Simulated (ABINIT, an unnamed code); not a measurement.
# Do two plane-wave codes agree on CsCdF3 (Pm-3m)?, part 3 of 3

At matched settings, how closely do two programs agree for CsCdF3 (Pm-3m)?

ABINIT 10.8.3 and the unnamed code; LDA and many-body steps on it, plane waves. Known limits of the many-body steps: not at the basis limit; d shell near the gap, gap tends to lie low; no spin-orbit coupling; coarse k mesh.

So far. Step 6 (ABINIT, norm-conserving, contour deformation): Against G0W0 in ABINIT (2×2×2 mesh, 84 bands, screening to 114.3 eV, Godby-Needs plasmon pole), the gap moves by −0.085 eV. Step 7 (unnamed code, norm-conserving, Godby-Needs plasmon pole): Against G0W0 in ABINIT (2×2×2 mesh, 84 bands, screening to 114.3 eV, Godby-Needs plasmon pole), the gap moves by +0.072 eV.

### Step 8. The unnamed code, PAW, contour deformation

This step: G0W0 on LDA, plane waves, PAW.

Contents of input.yaml:

```yaml
crystal:
  lattice:
    - [4.48681068, 0.0, 0.0]
    - [0.0, 4.48681068, 0.0]
    - [0.0, 0.0, 4.48681068]
  atoms:
    - { symbol: Cs, position: [0.0, 0.0, 0.0] }
    - { symbol: Cd, position: [0.5, 0.5, 0.5] }
    - { symbol: F, position: [0.0, 0.5, 0.5] }
    - { symbol: F, position: [0.5, 0.0, 0.5] }
    - { symbol: F, position: [0.5, 0.5, 0.0] }
kpoints:
  mp_grid: { grid: [2, 2, 2] }
hamiltonian:
  xc: lda
scf:
  occupations: { method: fixed }
gw:
  n_empty_bands: 59
  ecut_chi: 114.29
  qp_bands: [v2, c2]
  qp_kpoints: [[0.5, 0.5, 0.5], [0.0, 0.0, 0.0]]
  screening: { model: contour_deformation }
```

Launch:

```sh
> dft run input.yaml --threads 4 --pin off --max-ram 7372MiB --backend cpu --events-out ev --progress --plain --runs-dir out
```

Numbers of over 12 decimals in the logs are rounded to 6 here.

The program printed:

```text
[...]
Crystal: 5 atoms, lattice volume = 90.326 Å³
Basis set: ecut = 420 eV, 1791 PW (Γ)
Bands: 30, of which v1, the nominal top of the filled ones, is band 25 counted from 1 (24 counted from 0)
Symmetry: 48 space group operations
[...]
k-points: 4 of 8
[...]
SCF iter   1: F=—  HF=-16007.991789 eV  |F-HF|=—  |Δ(HF+E_count)|=         —  Δρ=1.83e-2  dr2=2.22e-1  ethr=1.77e-3  ⟨swp⟩=4.5  Hψ=426  notcnv=0  defer=8
[...]
SCF iter   7: F=-16007.927707 eV  HF=-16007.927707 eV  |F-HF|=1.19e-8  |Δ(HF+E_count)|=   1.50e-7  Δρ=5.68e-6  dr2=2.70e-8  ethr=2.00e-10  ⟨swp⟩=8.5  Hψ=498  notcnv=0
SCF 1 converged in 7 iterations: F = -16007.927707 eV  dr2 = 2.70e-8
[...]
NSCF: frozen V_eff on 4 k-points
G₀W₀ screening: q 1/4
[... further progress lines ...]
SCF converged after 7 iterations
Free energy (F): -16007.927707 eV
[...]
Internal energy: -16007.927707 eV  (E = F + TS)
E sigma→0 (E₀):  -16007.927707 eV
Fermi energy:    4.395876 eV
[...]
--- Band table (eV) ---
  k-point 0: bands = [... 21 lower, 2.9317, 3.2951, 3.2951, 3.2951, 7.4614, 11.7798, 11.7798, 13.9079, ... 1 higher]
  k-point 1: bands = [... 21 lower, 2.9110, 2.9110, 3.2639, 3.2639, 9.9208, 11.7113, 12.6342, 14.0066, ... 1 higher]
  k-point 2: bands = [... 21 lower, 3.1530, 3.1530, 3.3257, 4.3937, 10.6826, 13.2771, 13.8076, 13.8076, ... 1 higher]
  k-point 3: bands = [... 21 lower, 3.3995, 3.3995, 4.3959, 4.3959, 11.4051, 11.4051, 11.4051, 12.4858, ... 1 higher]
--- G₀W₀: contour deformation, 6 samples at zero and on the imaginary axis and 1 off it, 8 q-points, 59 empty bands' worth ---
[...]
0    24      3.2951   -30.7028     6.2399   -23.3136  0.7494     2.1214     2.1459  root
     0    25      3.2951   -30.7028     6.2399   -23.3136  0.7494     2.1214     2.1459  root
     0    26      7.4614    -8.8094    -3.5071   -14.3385  0.8435     9.5351     9.4835  root
     0    27     11.7798    -4.5239    -3.3114    -9.4981  0.8565    13.4762    13.4425  root
     3    24      4.3959   -34.7716     5.6046   -28.2481  0.7691     3.4639     3.4771  root
     3    25      4.3959   -34.7716     5.6046   -28.2481  0.7691     3.4639     3.4771  root
     3    26     11.4051    -5.9120    -3.4663   -11.2202  0.8488    13.2915    13.2470  root
     3    27     11.4051    -5.9120    -3.4663   -11.2202  0.8488    13.2915    13.2470  root
```

Wall time 1.7 s (4 threads of Arm Neoverse V2, shared host); peak memory 0.38 GiB.

This step gave:

| Item | Value |
| --- | --- |
| G0W0 gap on the points computed | 6.006 eV |
| starting gap on the mesh | 3.066 eV |
| Z at the valence top | 0.7691 |
| Z at the conduction bottom | 0.8435 |
| k of the valence top | -0.5, -0.5, -0.5 |
| k of the conduction bottom | 0, 0, 0 |
| gap by the linearised equation | 6.071 eV |

Against G0W0 in ABINIT (2×2×2 mesh, 84 bands, screening to 114.3 eV, contour deformation), the gap moves by −0.244 eV.

### Step 9. The unnamed code, norm-conserving, contour deformation

This step: G0W0 on LDA, plane waves, norm-conserving pseudopotentials.

Changes to input.yaml since step 8:

```diff
@@ -15,2 +15,3 @@
   xc: lda
+  pseudopotentials: { kind: nc, accuracy: standard }
 scf:
@@ -23 +24,4 @@
   screening: { model: contour_deformation }
+  pair_densities: pseudo
+basis:
+  ecutwfc: 1278.94
```

The program printed:

```text
[...]
Crystal: 5 atoms, lattice volume = 90.326 Å³
Basis set: ecut = 1278.94 eV, 9435 PW (Γ)
Bands: 30, of which v1, the nominal top of the filled ones, is band 25 counted from 1 (24 counted from 0)
Symmetry: 48 space group operations
[...]
k-points: 4 of 8
[...]
0    26      7.5311    -7.3970    -3.4619   -12.7923  0.8437     9.5105     9.4644  root
     0    27     11.8631    -3.7180    -3.3243    -8.5317  0.8545    13.3785    13.3524  root
     3    24      4.4480   -32.1739     5.6578   -25.2042  0.7717     3.1076     3.1362  root
     3    25      4.4480   -32.1739     5.6578   -25.2042  0.7717     3.1076     3.1362  root
     3    26     11.4835    -5.0130    -3.4576   -10.1711  0.8476    13.2209    13.1841  root
     3    27     11.4835    -5.0130    -3.4576   -10.1711  0.8476    13.2209    13.1841  root
[key lines of the parts left out:]
SCF converged after 9 iterations
Free energy (F): -7419.166279 eV
Fermi energy:    4.448035 eV
```

The job ended after 4.4 s (4 threads; peak memory 0.66 GiB; 16 s of CPU time).

This step gave:

```
G0W0 gap on the points computed : 6.328 eV
starting gap on the mesh        : 3.083 eV
k of the valence top            : -0.5, -0.5, -0.5
k of the conduction bottom      : 0, 0, 0
gap by the linearised equation  : 6.403 eV
```

Against G0W0 in ABINIT (2×2×2 mesh, 84 bands, screening to 114.3 eV, contour deformation), the gap moves by +0.078 eV.

### Step 10. The runs together

Times are wall times on the hardware named with each run, good to a factor of about two. A run's time includes the screening step that it read.

```
                                              run   mesh  bands  screening cutoff (eV)  DFT gap (eV)  gap on the mesh (eV)  direct (eV)  ε∞ used   time
ABINIT, norm-conserving, Godby-Needs plasmon pole  2×2×2     84                  114.3         3.083                 6.335        7.631     2.70      -
     ABINIT, norm-conserving, contour deformation  2×2×2     84                  114.3         3.083                 6.250        7.509     2.72      -
unnamed code, norm-conserving, Godby-Needs plasmon pole  2×2×2     84                 114.29         3.083                 6.407            -     2.70  4.2 s
                unnamed, PAW, contour deformation  2×2×2     84                 114.29         3.066                 6.006            -     2.72  1.7 s
    unnamed, norm-conserving, contour deformation  2×2×2     84                 114.29         3.083                 6.328            -     2.70  4.4 s
```

### Step 11. Outcome

```
ABINIT, norm-conserving, Godby-Needs plasmon pole : 6.335 eV
ABINIT, norm-conserving, contour deformation      : 6.250 eV
unnamed code, norm-conserving, Godby-Needs plasmon pole : 6.407 eV
unnamed code, PAW, contour deformation                  : 6.006 eV
unnamed code, norm-conserving, contour deformation      : 6.328 eV
known limits                                      : not at the basis limit; d shell near the gap, gap tends to lie low; no spin-orbit coupling; coarse k mesh
```

What this shows: unnamed code, norm-conserving, Godby-Needs plasmon pole lies +0.072 eV from ABINIT, norm-conserving, Godby-Needs plasmon pole; the starts differ by +0.001 eV and the shifts by +0.072 eV. The unnamed code solves the quasiparticle equation for its root while ABINIT linearises it; linearised, the unnamed code gives 6.439 eV, +0.104 eV from ABINIT. The unnamed code, PAW, contour deformation lies −0.244 eV from ABINIT, norm-conserving, contour deformation; the starts differ by −0.017 eV and the shifts by −0.227 eV. The unnamed code solves the quasiparticle equation for its root while ABINIT linearises it; linearised, the unnamed code gives 6.071 eV, −0.179 eV from ABINIT. The unnamed code, norm-conserving, contour deformation lies +0.078 eV from ABINIT, norm-conserving, contour deformation; the starts differ by +0.001 eV and the shifts by +0.078 eV. The unnamed code solves the quasiparticle equation for its root while ABINIT linearises it; linearised, the unnamed code gives 6.403 eV, +0.153 eV from ABINIT. Rows with PAW differ in potentials and in the treatment of core-valence exchange; only pairs with norm-conserving files and the same frequency model test the programs themselves. The unnamed code builds its density on the GW mesh itself and its time holds the whole chain; ABINIT read a density from a denser mesh. Bands and cutoff are finite, so the gap is not at the basis limit. The miss can reach some tenths of an eV and take either sign; the mesh is an error of its own. In the G0W0 runs levels were corrected at 2 k points alone, so a gap called «on the mesh» is the least over those, and an edge elsewhere would be missed. Mesh or cutoff lie under what a gap needs, so these runs test behaviour and cost; their gaps are not to be quoted. The 2×2×2 mesh is coarse for this cell (its supercell is 9 Å along the shortest edge). The RPA ε∞ on it, from the LDA start, is 2.70; such meshes misread the long-range screening, most where the gap is narrow. This is the ideal cubic cell; many perovskites, halides above all, are cubic only on average, and local tilts or off-centring can widen the gap. A d shell, filled or nearly so, lies near the gap. One-shot GW converges very slowly in bands there, not always from below, and on a semilocal start the gap tends to come out low; starts rich in exact exchange can overshoot instead. The many-body steps are scalar-relativistic: spin-orbit coupling is not in them.

[Paths, hosts, dates, memory and timing lines, banners, echoed tables and standing remarks are left out of the program output.]

[Logs are printed without paths, hosts, clocks, repeated set-up lines and the standing remarks that a program may print on its own settings, such as how far it seeks lower states.]

[Runs of the session that timed out or met a known fault of the program may be left out.]

[Hosts, paths, dates, database ids (printed as entryN), source tags and the programs' standing remarks are cut or masked in the printed files.]

[G0W0 gaps are taken among the corrected bands and points alone; a level outside them can change the order at an edge.]

[Where the unnamed code stands beside ABINIT at settings called matched, ABINIT's density can come from a denser mesh and the files from another edition; pairs whose starting gaps differed by over 0.03 eV were left out, so agreement reads better than it is.]
